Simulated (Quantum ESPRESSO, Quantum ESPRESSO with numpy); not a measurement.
# ZnSe (Stilleite) under biaxial strain, [001] free, part 3 of 3

How do the gap, the valleys and the masses of ZnSe (Stilleite) change in a film strained to its substrate, grown along [001]? The cell was relaxed beforehand at this level; its volume lies 3.3 % over that of the starting entry.

Quantum ESPRESSO 7.5; DFT PBE, scalar-relativistic, plane waves, PseudoDojo norm-conserving pseudopotentials, table sr-pbe-0.4.1-standard.

So far, gap (eV): step 4 (band edges, strain +0 %) 1.16; step 10 (strain -0.01) 1.17; step 12 (strain 0.01) 1.08; step 14 (strain -0.015) 1.17; step 16 (strain 0.015) 1.03.

**18. Band edges, strain -2 %**

Input file bands.in:

```
&control
  verbosity = 'high'
   calculation = 'bands'
   prefix = 'x'
   outdir = './tmp'
   pseudo_dir = './pseudo'
/
&system
  nbnd = 26
   ibrav = 0
   nat = 2
   ntyp = 2
   ecutwfc = 86.0
   occupations = 'smearing'
   smearing = 'gaussian'
   degauss = 0.001
/
&electrons
  diago_full_acc = .true.
  diago_thr_init = 1.0d-9
   conv_thr = 1.0d-10
   mixing_beta = 0.7
   electron_maxstep = 100
/
ATOMIC_SPECIES
 Zn     65.3800  Zn.upf
 Se     78.9710  Se.upf
CELL_PARAMETERS angstrom
     0.000000000    2.807388847    2.928698602
     2.807388847    0.000000000    2.928698602
     2.807388847    2.807388847    0.000000000
ATOMIC_POSITIONS crystal
 Zn     0.000000000   0.000000000   0.000000000
 Se     0.750000000   0.750000000   0.750000000
K_POINTS crystal
 106
   0.000000000  0.000000000  0.000000000 1
   0.000000000  0.003574478  0.003574478 1
   0.003574478  0.000000000  0.003574478 1
   0.003728935  0.003728935  0.000000000 1
   0.002527538  0.002527538  0.005055076 1
  -0.002527538  0.002527538  0.000000000 1
   0.002636755  0.005164293  0.002527538 1
  -0.002636755 -0.000109217  0.002527538 1
      [... 98 more points cut here ...]
```

The run is started by

```bash
> OMP_NUM_THREADS=1 mpirun -n 4 pw.x -nk 4 -in bands.in > bands.out
```

What it wrote:

```text
[banner, memory and clock lines left out]
Program PWSCF v.7.5

     Atomic positions and unit cell read from directory:
     ./tmp/x.save/

     Message from routine setup:
     using ibrav=0 with symmetry is DISCOURAGED, use correct ibrav instead

     G-vector sticks info

     bravais-lattice index     =            0
     lattice parameter (alat)  =       7.6665  a.u.
     unit-cell volume          =     311.5347 (a.u.)^3
     number of atoms/cell      =            2
     number of atomic types    =            2
     number of electrons       =        36.00
[...]
k = 0.0052 0.0000 0.0000 (  4217 PWs)   bands (ev):

[...]
20.0128  20.6030

          k = 0.0000 0.0052 0.0000 (  4217 PWs)   bands (ev):

[...]
20.0128  20.6030

          k = 0.0000-0.0000 0.0052 (  4225 PWs)   bands (ev):

[...]
20.0162  20.6074

     [... levels at further points cut ...]
          k = 0.0112-0.0112-0.0112 (  4215 PWs)   bands (ev):

[...]
-38.6978  -4.9936   1.6680   1.6849   1.6851   2.0267   2.0375   8.0399
     8.1976   8.2214   9.4282  13.9874  13.9985  14.0180  18.0694  19.1882
    19.9870  20.6295

     XML data file, pseudopotentials, collected wavefunctions
```

It took 21 s on 4 MPI ranks of Arm Neoverse V2, shared host; peak memory 0.17 GiB; 84 s of CPU time.

Principal masses from central differences at 0.008 and 0.03 1/Å; none where several bands meet, where no mass tensor could be fitted or where the gap at the point is too small for a parabola; 0.04 and 0.08 1/Å away from Γ, extrapolated to zero step, since the plane-wave count jumps with k. Band extrema:

```tsv
band	point	k1	k2	k3	valleys in the zone	degeneracy	E - E_VBM (eV)	direct gap there (eV)	m1 (m_e)	m2 (m_e)	m3 (m_e)	DOS mass of one valley (m_e)	conductivity mass (m_e)	non-parabolicity (1/eV)
conduction	Γ	0	0	0	1	1	1.169	1.169	0.0912	0.0912	0.0956	0.0927	0.0927	0.84
valence	Γ	0	0	0	1	2	0	1.169	-	-	-	-	-	-
```

The gap is 1.169 eV, +9 meV against the first member of the series.

**19. Cell, strain +2 %**

The cell differs from the one that the last finished run ended in (a 4.057 → 4.048 Å, b 4.057 → 4.048 Å, c 3.970 → 4.132 Å, α 60.7 → 59.3°, β 60.7 → 59.3°, γ 58.6 → 61.4°).

Input file scf.in:

```
&control
   calculation = 'scf'
   prefix = 'x'
   outdir = './tmp'
   pseudo_dir = './pseudo'
   tprnfor = .true.
   tstress = .true.
/
&system
   ibrav = 0
   nat = 2
   ntyp = 2
   ecutwfc = 86.0
   occupations = 'smearing'
   smearing = 'gaussian'
   degauss = 0.001
/
&electrons
   conv_thr = 1.0d-10
   mixing_beta = 0.7
   electron_maxstep = 100
/
ATOMIC_SPECIES
 Zn     65.3800  Zn.upf
 Se     78.9710  Se.upf
CELL_PARAMETERS angstrom
     0.000000000    2.921976147    2.801752849
     2.921976147    0.000000000    2.801752849
     2.921976147    2.921976147    0.000000000
ATOMIC_POSITIONS crystal
 Zn     0.000000000   0.000000000   0.000000000
 Se     0.750000000   0.750000000   0.750000000
K_POINTS automatic
 6 6 6 0 0 0
```

The run is started by

```bash
> OMP_NUM_THREADS=1 mpirun -n 4 pw.x -nk 4 -in scf.in > scf.out
```

What it wrote:

```text
[banner, memory and clock lines left out]
Program PWSCF v.7.5

     Message from routine setup:
     using ibrav=0 with symmetry is DISCOURAGED, use correct ibrav instead

     G-vector sticks info

     bravais-lattice index     =            0
     lattice parameter (alat)  =       7.6500  a.u.
     unit-cell volume          =     322.8567 (a.u.)^3
     number of atoms/cell      =            2
     number of atomic types    =            2
[...]
atom    2 type  2   force =     0.00000000   -0.00000000    0.00000000

     Total force =     0.000000     Total SCF correction =     0.000000

     Computing stress (Cartesian axis) and pressure

          total   stress  (Ry/bohr**3)                   (kbar)     P=       -9.60
[...]
-0.00000000  -0.00009800   0.00000000           -0.00      -14.42        0.00
   0.00000000   0.00000000   0.00000024            0.00        0.00        0.04

     XML data file, charge density, pseudopotentials, collected wavefunctions
[key lines of the parts left out:]
!    total energy              =    -660.65969767 Ry
the Fermi energy is     8.0197 ev
convergence has been achieved in   9 iterations
```

Run time: 13 s. Hardware: 4 MPI ranks; peak memory 0.17 GiB; 51 s of CPU time.

With a free strain of -2.20 %, built into this cell, the stress on the free axis is gone.

**20. Band edges, strain +2 %**

Input file bands.in:

```
&control
  verbosity = 'high'
   calculation = 'bands'
   prefix = 'x'
   outdir = './tmp'
   pseudo_dir = './pseudo'
/
&system
  nbnd = 26
   ibrav = 0
   nat = 2
   ntyp = 2
   ecutwfc = 86.0
   occupations = 'smearing'
   smearing = 'gaussian'
   degauss = 0.001
/
&electrons
  diago_full_acc = .true.
  diago_thr_init = 1.0d-9
   conv_thr = 1.0d-10
   mixing_beta = 0.7
   electron_maxstep = 100
/
ATOMIC_SPECIES
 Zn     65.3800  Zn.upf
 Se     78.9710  Se.upf
CELL_PARAMETERS angstrom
     0.000000000    2.921976147    2.801752849
     2.921976147    0.000000000    2.801752849
     2.921976147    2.921976147    0.000000000
ATOMIC_POSITIONS crystal
 Zn     0.000000000   0.000000000   0.000000000
 Se     0.750000000   0.750000000   0.750000000
K_POINTS crystal
 106
   0.000000000  0.000000000  0.000000000 1
   0.000000000  0.003720376  0.003720376 1
   0.003720376  0.000000000  0.003720376 1
   0.003567303  0.003567303  0.000000000 1
   0.002630703  0.002630703  0.005261406 1
  -0.002630703  0.002630703  0.000000000 1
   0.002522464  0.005153167  0.002630703 1
  -0.002522464  0.000108239  0.002630703 1
      [... 98 more points cut here ...]
```

The run is started by

```bash
> OMP_NUM_THREADS=1 mpirun -n 4 pw.x -nk 4 -in bands.in > bands.out
```

What it wrote:

```text
[banner, memory and clock lines left out]
Program PWSCF v.7.5

     Atomic positions and unit cell read from directory:
     ./tmp/x.save/

     Message from routine setup:
     using ibrav=0 with symmetry is DISCOURAGED, use correct ibrav instead

     G-vector sticks info

     bravais-lattice index     =            0
     lattice parameter (alat)  =       7.6500  a.u.
     unit-cell volume          =     322.8567 (a.u.)^3
     number of atoms/cell      =            2
     number of atomic types    =            2
     number of electrons       =        36.00
[...]
k = 0.0052 0.0000 0.0000 (  4377 PWs)   bands (ev):

[...]
19.3269  20.2975

          k = 0.0000 0.0052 0.0000 (  4377 PWs)   bands (ev):

[...]
19.3269  20.2975

          k =-0.0000 0.0000 0.0052 (  4383 PWs)   bands (ev):

[...]
19.3270  20.2975

     [... levels at further points cut ...]
          k = 0.0112-0.0112-0.0112 (  4381 PWs)   bands (ev):

[...]
-39.1525  -5.3039   1.2598   1.2599   1.2740   1.5816   1.5901   7.5641
     7.5926   7.7177   8.7649  13.4605  13.4894  13.4897  17.4090  18.6432
    19.2966  20.3159

     XML data file, pseudopotentials, collected wavefunctions
```

It took 21 s on 4 MPI ranks; peak memory 0.17 GiB; 85 s of CPU time.

Principal masses from central differences at 0.008 and 0.03 1/Å; none where several bands meet, where no mass tensor could be fitted or where the gap at the point is too small for a parabola; 0.04 and 0.08 1/Å away from Γ, extrapolated to zero step, since the plane-wave count jumps with k. Band extrema:

```tsv
band	point	k1	k2	k3	valleys in the zone	degeneracy	E - E_VBM (eV)	direct gap there (eV)	m1 (m_e)	m2 (m_e)	m3 (m_e)	DOS mass of one valley (m_e)	conductivity mass (m_e)	non-parabolicity (1/eV)
conduction	Γ	0	0	0	1	1	0.9947	0.9947	0.0829	0.0871	0.0871	0.0856	0.0856	0.93
valence	Γ	0	0	0	1	1	0	0.9947	0.0874	0.636	0.636	0.328	0.206	11
```

The gap is 0.995 eV, -165 meV against the first member of the series.

**21. The series**

This step: DFT PBE, scalar-relativistic, plane waves, PseudoDojo norm-conserving pseudopotentials, table sr-pbe-0.4.1-standard (Quantum ESPRESSO with numpy post-processing).

In-plane strain imposed, axis 001 free. Series, by row:

```tsv
imposed strain	strain of the first free axis	strain of the second free axis	pressure (GPa)	volume (Å³/atom)	gap (eV)	VBM	CBM	electron conductivity mass (m_e)	hole conductivity mass (m_e)	next valence level below the top (eV)
-0.02	0.02235	-	1.11	23.08	1.169	Γ	Γ	0.0927	0.752	-
-0.015	0.01678	-	0.82	23.19	1.168	Γ	Γ	0.092	0.774	-
-0.01	0.01121	-	0.54	23.3	1.166	Γ	Γ	0.0913	0.803	0.0798
-0.005	0.00565	-	0.27	23.41	1.163	Γ	Γ	0.0905	0.815	0.0391
0	0	-	0.01	23.51	1.159	Γ	Γ	0.0897	0.741	-
0.005	-0.00538	-	-0.25	23.62	1.117	Γ	Γ	0.0888	-	0.0363
0.01	-0.01089	-	-0.5	23.72	1.075	Γ	Γ	0.0878	-	0.0713
0.015	-0.01641	-	-0.73	23.82	1.035	Γ	Γ	0.0867	-	0.1046
0.02	-0.02197	-	-0.96	23.92	0.9947	Γ	Γ	0.0856	0.206	-
```

**22. Summary of results**

- strain -2 %: gap 1.169 eV, electron conductivity mass 0.0927 mₑ
- strain -1.5 %: gap 1.168 eV, electron conductivity mass 0.092 mₑ
- strain -1 %: gap 1.166 eV, electron conductivity mass 0.0913 mₑ
- strain -0.5 %: gap 1.163 eV, electron conductivity mass 0.0905 mₑ
- strain +0 %: gap 1.159 eV, electron conductivity mass 0.0897 mₑ
- strain +0.5 %: gap 1.117 eV, electron conductivity mass 0.0888 mₑ
- strain +1 %: gap 1.075 eV, electron conductivity mass 0.0878 mₑ
- strain +1.5 %: gap 1.035 eV, electron conductivity mass 0.0867 mₑ
- strain +2 %: gap 0.995 eV, electron conductivity mass 0.0856 mₑ

Under compression the gap changes by +5 meV for each per cent of compression (line through 5 points, worst residual 1 meV). Under tension the gap changes by -82 meV for each per cent of tension (line through 5 points, worst residual 1 meV). At small strain the free axis responds with -1.10 times the imposed strain, which is −2C12/C11 in a cubic crystal. The strain splits the valence top: the next level lies 80 meV below it at -1 % and 71 meV below it at +1 %. Without spin–orbit coupling, spacings that are not well above its splitting, and the hole masses, are not those of the real crystal. The structure type is kept, and no dislocations or phase changes relieve the strain. Valleys keep the names that they have in the unstrained crystal. Masses in the series are curvatures where the edge is a single band and thermal averages where it is degenerate or crowded, so they are not all alike in kind. Semilocal functionals usually give gaps that are too small, and light masses that are too light along with them. Spin–orbit coupling is left out, which can shift and split bands of the heavier elements.

[Launcher and loader lines and one remark on files are left out of these logs.]

[Logs are printed without paths, hosts, clocks, repeated set-up lines and the standing remarks that a program may print on its own settings, such as how far it seeks lower states.]

[Hosts, paths, dates, database ids (printed as entryN), source tags and the programs' standing remarks are cut or masked in the printed files.]
